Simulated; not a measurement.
# C_B (+1) in a 54-atom cell of BP (F-43m), part 2 of 2

Aim: the structure, spin and electronic states of C_B in BP (F-43m) with charge +1. The model is a cell of 54 host atoms with 1 B taken out and 1 C put in.

Plane-wave PAW DFT, r2SCAN; relaxation and single points of a defect supercell at fixed charge in a uniform background.

So far: The starting structure; Relaxing the atoms, r2SCAN.

### Step 3. Single point

Level of this step: plane-wave PAW DFT, r2SCAN; single point of a charged defect supercell on the structure relaxed with r2SCAN; PAW set soft_1.

This run also reports how far each state near the gap is spread.

File qp1.point/input.yaml:

```yaml
crystal:
  checkpoint: "../qp1.relax.run"
  host: checkpoint
total_charge: 1
basis:
  ecutwfc: 500
  xc_grid: 2
hamiltonian:
  xc: r2scan
  pseudopotentials: { kind: paw, paw: { folder: soft_1 } }
kpoints:
  mp_grid: { grid: [2, 2, 2], shift: [0.5, 0.5, 0.5] }
scf:
  occupations: { method: fixed }
  max_iter: 60
output:
  forces: true
  eigenvalues: true
  charged_corrections:
    epsilon: 9.31
    static_epsilon: 9.42
    defect_position: [0.666667, 0.333333, 0.666667]
  eigenstates: { localisation: true }
  populations: true
  band_densities: [{ bands: [v1, v1] }, { bands: [c1, c1] }]
  write_density: true
  write_potential: true
  volumetric_format: npy
checkpoint:
  read: "../qp1.relax.run"
  write: "../qp1.point.run"
  compress: false
  write_wavefunctions: false
  write_every: 100000
```

Run with:

```
dft run input.yaml --threads 4 --pin off --max-ram 7536MiB --backend cpu --events-out ev --progress --plain --runs-dir out
```

Numbers of over 12 decimals in the logs are rounded to 6 here.

The log of the run:

```text
[...]
Warning: at least one further symmetry operation maps every atom of the structure, as the run holds it, onto an atom to within 2.71e-5 (fractional), and is not used: no operation is sought that the atoms, as the run holds them, miss by more than 2.00e-5, [...]
crystal.checkpoint: the structure is that of <dir>, a `relax` run, at its step 5: its result, under r2scan at a charge of 1 e; 54 atoms read, 0 with a starting moment; crystal.structure_sha256 for this input is
[...]
Crystal: 54 atoms, lattice volume = 630.129 Å³
Basis set: ecut = 500 eV, 16049 PW (Γ), exchange–correlation on 144×144×144 points (8 copies of the dense FFT grid, shifted against one another)
Bands: 162, of which v1, the nominal top of the filled ones, is band 108 counted from 1 (107 counted from 0)
Symmetry: 1 space group operations
[...]
k-points: 4 of 8 (time reversal used)
[...]
SCF iter   1: F=—  HF=-24853.478019 eV  |F-HF|=—  |Δ(HF+E_count)|=         —  Δρ=1.16e-6  dr2=7.01e-9  dr2_τ=3.28e-10  ethr=1.03e-11  ⟨swp⟩=3.0  Hψ=1529  notcnv=0
[...]
SCF iter   2: F=-24853.478019 eV  HF=-24853.478019 eV  |F-HF|=1.36e-9  |Δ(HF+E_count)|=   2.25e-9  Δρ=7.30e-7  dr2=2.78e-9  dr2_τ=4.70e-11  ethr=3.25e-12  ⟨swp⟩=8.0  Hψ=3021  notcnv=0
SCF 1 converged in 2 iterations: F = -24853.478019 eV  dr2 = 2.78e-9
[...]
SCF converged after 2 iterations
Free energy (F): -24853.478019 eV
[...]
Internal energy: -24853.478019 eV  (E = F + TS)
E sigma→0 (E₀):  -24853.478019 eV
Fermi energy:    8.972862 eV
[...]
--- Forces (eV/Å), atoms counted from 1 ---
  atom   1  B      0.00032578     0.00106869     0.00081004
  atom   2  P     -0.00010228    -0.00041156    -0.00022882
  [... 6 atoms left out ...]
  atom   9  B     -0.00037148    -0.00049533     0.00108576
  [... 1 atom left out ...]
  atom  11  B      0.00236263     0.00104101     0.00201522
  [... 10 atoms left out ...]
  atom  22  P     -0.00238810    -0.00229419    -0.00180744
  [... 1 atom left out ...]
  atom  24  P     -0.00465247    -0.00487345     0.00082474
  [... 3 atoms left out ...]
  atom  28  P     -0.00389445     0.00224681    -0.00434746
  [... 11 atoms left out ...]
  atom  40  P      0.00275657    -0.00564880    -0.00502399
  [... 4 atoms left out ...]
  atom  45  B      0.00035056     0.00025614     0.00133068
  [... 1 atom left out ...]
  atom  47  C      0.00439614     0.00509990     0.00663151
  [... 3 atoms left out ...]
  atom  51  B     -0.00008727    -0.00080696     0.00067763
  [... 1 atom left out ...]
  atom  53  B      0.00102262     0.00124270     0.00115984
  [... 1 atom left out ...]
  max |Σ_I F_I| component: 3.68e-3 eV/Å
--- Charged-cell corrections in eV (Makov–Payne, q = +1.000 e, ε = 9.310 of the electrons, 9.420 with the ions) ---
[...]
E_corr1          = +0.260537  (monopole, q²α_M/2εL)
  F Makov-Payne    = n/a  (the rows are of the electrons' constant alone; dft place-levels tells what screens the charge)
[...]
--- Band table (eV) ---
[...]
[... further k-points left out ...]
--- Löwdin populations: 54 sites ---
  site symbol       q [e]
     0      B      3.6267
     1      P      4.2941
  [... 6 atoms left out ...]
     8      B      3.6237
  [... 1 atom left out ...]
    10      B      3.6235
  [... 10 atoms left out ...]
    21      P      4.1946
  [... 1 atom left out ...]
    23      P      4.1943
  [... 3 atoms left out ...]
    27      P      4.1943
  [... 11 atoms left out ...]
    39      P      4.1943
  [... 4 atoms left out ...]
    44      B      3.6235
  [... 1 atom left out ...]
    46      C      4.5956
  [... 3 atoms left out ...]
    50      B      3.6238
  [... 1 atom left out ...]
    52      B      3.6235
  [... 1 atom left out ...]
  spilling = 0.008207 (of n_electrons = 216.000000)
--- Band densities, each state counted as filled ---
  window                                       electrons  max residual (eV)  cut levels
  bands: [v1, v1]                               2.000000             1.2e-9           1
  bands: [c1, c1]                               2.000000             4.6e-5           0
```

Run time: 22 s. Hardware: 4 threads of Intel Xeon Platinum 8259CL at 2.50GHz (Skylake/Cascade Lake), shared host; peak memory 2.6 GiB.

States next to the filling edge at the first k-point, on the run's own zero (eigenstates.tsv). The participation number counts the atoms that a state is spread over, of 54; bands count from 0.

| spin | band | energy (eV) | occupation | participation | largest share on | share |
| --- | --- | --- | --- | --- | --- | --- |
| both | 102 | 7.708 | 2.00 | 46.5 | B5 | 0.03 |
| both | 103 | 8.030 | 2.00 | 51.3 | B33 | 0.03 |
| both | 104 | 8.030 | 2.00 | 51.3 | B19 | 0.03 |
| both | 105 | 8.206 | 2.00 | 50.7 | B21 | 0.03 |
| both | 106 | 8.973 | 2.00 | 51.5 | B15 | 0.03 |
| both | 107 | 8.973 | 2.00 | 51.5 | B1 | 0.03 |
| both | 108 | 10.588 | 0.00 | 25.6 | C47 | 0.10 |
| both | 109 | 11.016 | 0.00 | 51.3 | P40 | 0.03 |
| both | 110 | 11.016 | 0.00 | 51.3 | P24 | 0.03 |
| both | 111 | 11.174 | 0.00 | 45.9 | C47 | 0.05 |
| both | 112 | 11.384 | 0.00 | 47.5 | P40 | 0.04 |

Under r2SCAN at the first k-point of a 2×2×2 shifted mesh, the highest filled state is spread over 51 of 54 atoms, and the lowest empty one, 1.62 eV above it, is spread over 26 of 54 atoms.

Löwdin populations of the atoms near the centre, and their excess over far atoms of the same element, which can also hold differences between inequivalent host sites (the log counts sites from 0):

| atom | distance from the centre (Å) | electrons | excess |
| --- | --- | --- | --- |
| C47 | 0.01 | 4.596 | - |
| P28 | 1.94 | 4.194 | -0.095 |
| P40 | 1.94 | 4.194 | -0.095 |
| P22 | 1.94 | 4.195 | -0.094 |
| P24 | 1.94 | 4.194 | -0.095 |
| B51 | 3.19 | 3.624 | -0.003 |
| B9 | 3.19 | 3.624 | -0.003 |
| B11 | 3.20 | 3.623 | -0.003 |

Smooth density of the highest filled band in the ac plane at fractional y = 0.333, through the centre, with atoms of B and C within 0.45 Å of it.

Ten steps, logarithmic in the rise over the least value, from '_' (0.01 × 1e-2 Å⁻³) to '@' (1.30 × 1e-2 Å⁻³), each cell a mean:
```
%%@@@@@@%%**----++##@@%%%%##++::==++%%@@@@@@%%**----++
**%%@@@@@@%%++::--**%%%%@@%%##==..--**%%@@@@@@%%++::--
--++##%%%%%%##**==::++##%%%%%%**--..--++##%%%%%%##**==
==::--++**%%%%%%##==::--++******++==..::==++**%%%%%%##
**--..::==##@@@@@@##--..::--++**##**==..__::==##@@@@@@
##++::..::++%%@@@@%%++::__..--**%%##++::____::**%%@@@@
%%++==--..--**@@@@%%++==--::::++%%@@##==::..__==##@@@@
%%####**++::--**%%%%####**++----##%%%%##**==::..==##%%
%%@@@@%%##**----++%%@@@@%%%%**----**%%@@%%##++--..--++
##%%@@@@%%##++::--**%%@@@@%%##++::::**%%%%##**++--::==
==**####%%##**++----++**##%%####**==::==++********++--
----==++**##%%%%##==::--==++##%%%%##==....--++##%%%%**
++::..::==##@@@@%%**--__..--**%%@@%%**--__..==##%%@@%%
**==::..::++%%@@@@##==::__..++##@@%%##==::..::++##@@%%
##++==--::==##@@@@%%++==--::--**@@@@##++====::--**%%%%
######**++::==##%%%%%%####++--==##%%%%%%%%##**----**%%
##@@%%%%##++--==**%%@@@@@@%%**::==++%%@@@@@@%%**----++
**##%%%%%%##==::==##@@@@@@@@##++::::**%%@@@@@@%%++::--
--==**##%%##**++----**##%%%%%%**++--::++##%%%%%%##**==
==::--==**##%%%%**==::==++**##%%%%**==..--++**%%%%%%##
**==....--**%%%%%%**--..::==**%%@@%%**--..::==##@@@@@@
##++::....==##%%%%##==::..::++%%@@%%##==::..::++%%@@@@
##++==--::::**%%@@##++==::::==##@@@@##++==--::--##@@@@
%%######**----**%%####****==::++##%%%%%%####++--==##%%
```
Columns run along a (9.6 Å), rows up along c (9.6 Å). Atoms in or near the plane, at fractional coordinates: B at (0.00, 0.00), B at (0.00, 0.33), B at (0.00, 0.67), B at (0.33, 0.00), B at (0.33, 0.33), B at (0.33, 0.67), B at (0.67, 0.00), B at (0.67, 0.33), C at (0.67, 0.67).

Smooth density of the lowest empty band in the ac plane at fractional y = 0.333, through the centre, with atoms of B and C within 0.45 Å of it.

Ten steps, logarithmic in the rise over the least value, from '0' (0.000 Å⁻³) to '9' (0.075 Å⁻³), each cell a mean:
```
233212211234211012233221012
222234421233344333322234311
011235531134566654322234430
001134431124566653321224432
110123332223445432111122332
321001222333333467631111223
443100233444432479974112223
454310233344432379997223332
244432334333343257897334432
233344333332234325776345531
222234432222334432233366630
222112332012344443322466631
333211232101233334433455532
443210123321122223444344433
554310123432101233444333334
455310122343201233343211122
344322222233222244333221111
233445432222233333332334321
012456542001124432111345532
002356642001112442100234432
111234543222211243210122221
322222344443321244421111123
443211235554432234542100123
343210123455432122443200022
```
Columns run along a (9.6 Å), rows up along c (9.6 Å). Atoms in or near the plane, at fractional coordinates: B at (0.00, 0.00), B at (0.00, 0.33), B at (0.00, 0.67), B at (0.33, 0.00), B at (0.33, 0.33), B at (0.33, 0.67), B at (0.67, 0.00), B at (0.67, 0.33), C at (0.67, 0.67).

Electrostatic potential energy in the ac plane at fractional y = 0.333, through the centre, with atoms of B and C within 0.45 Å of it. With pseudopotentials it is smooth inside the atoms' cores, unlike the true potential.

Ten even steps from '0' (-33 eV) to '9' (12 eV), each cell a mean:
```
016877772006877772015877772
557863477547863477547863467
889873247888863147888873247
999986457999986347899986447
999999878999998777899999878
899999877899999877899999877
379999841379999831379999841
037999840027988830027989840
016877773016876762005876772
557863477557863367547753467
889873247889873147888862147
999986457999986447899986447
999999878999999878999998778
899999877899999877899999877
379999841379999841379999841
038999840028999840027999840
016877772016877773016877772
557863467557863477557863467
889873247889873247889873247
999986457999986457999986447
999999878999999878999999878
899999877899999877899999877
379999842379999841379999841
027999840028999840027999840
```
Columns run along a (9.6 Å; values clipped at the 3rd and 97th percentile), rows up along c (9.6 Å). Atoms in or near the plane, at fractional coordinates: B at (0.00, 0.00), B at (0.00, 0.33), B at (0.00, 0.67), B at (0.33, 0.00), B at (0.33, 0.33), B at (0.33, 0.67), B at (0.67, 0.00), B at (0.67, 0.33), C at (0.67, 0.67).

From the caveats of place-levels on the r2SCAN run of this state at a 2×2×2 shifted mesh, each cut to its opening words:

- charge +1: it parts from the run at its places by a charge that spreads by about 2.2 Å along one vector (1.4 Å or more is wide), by its potential at epsilon 9.31, taken [...]
- charge +1: its alignment with the host at atomic sites is doubtful: the mean over the far sites moves by -0.1332 eV from their farther parts to their nearer, more than [...]

### Step 4. Summary of results

| Quantity | Value |
| --- | --- |
| charge | +1 |
| total moment | none, the run has no spin polarisation |
| energy gained in the first finished relaxation of this state as set up | 1.42 eV, from the randomly displaced start |
| largest displacement from the ideal sites | 0.03 Å |
| neighbours of C47 | P 1.94, P 1.94, P 1.94, P 1.94, B 3.20, B 3.20, B 3.20, B 3.20, B 3.20, B 3.20, B 3.20, B 3.20, B 3.20, B 3.20 Å |
| move of C47 off its site | 0.00 Å |
| highest filled state at the first k-point | spread over 51 of 54 atoms |
| lowest empty state at the first k-point | 1.62 eV above it, spread over 26 of 54 atoms |

At charge +1 the cell relaxes by 1.42 eV from its start (a figure that depends in part on that start) in its first finished relaxation; after the last one (r2SCAN) atoms stand up to 0.03 Å from the ideal sites; at the first k-point the highest filled state is spread over 51 of 54 atoms and the lowest empty one lies 1.62 eV above it. place-levels (r2SCAN) holds charge +1 at 0 μB, and puts (+1/0) at 1.25 eV above the valence top, with a gap of 1.41 eV. The energy fell by 1.421 eV from the randomly displaced start; against the sites as typed, P28 ends farthest off, by 0.03 Å, once the mean shift is taken out. Against a neutral run at the same places, place-levels reads the difference in charge as wide (2.22 Å where it is widest against the cell, wide from 1.36 Å); the carrier so read can be that of either run. Limits: r2SCAN makes the gap too small and tends to spread out bound carriers.

[Logs are printed without paths, hosts, clocks, repeated set-up lines and the standing remarks that a program may print on its own settings, such as how far it seeks lower states.]

[Hosts, paths, dates, database ids (printed as entryN), source tags and the programs' standing remarks are cut or masked in the printed files.]

[A defect's name tells the site on which it was built; relaxed atoms can leave that site.]

[For some hosts the program warned that the k-mesh of the response run may be too coarse for force constants and the static dielectric constant; such warnings are not shown here.]
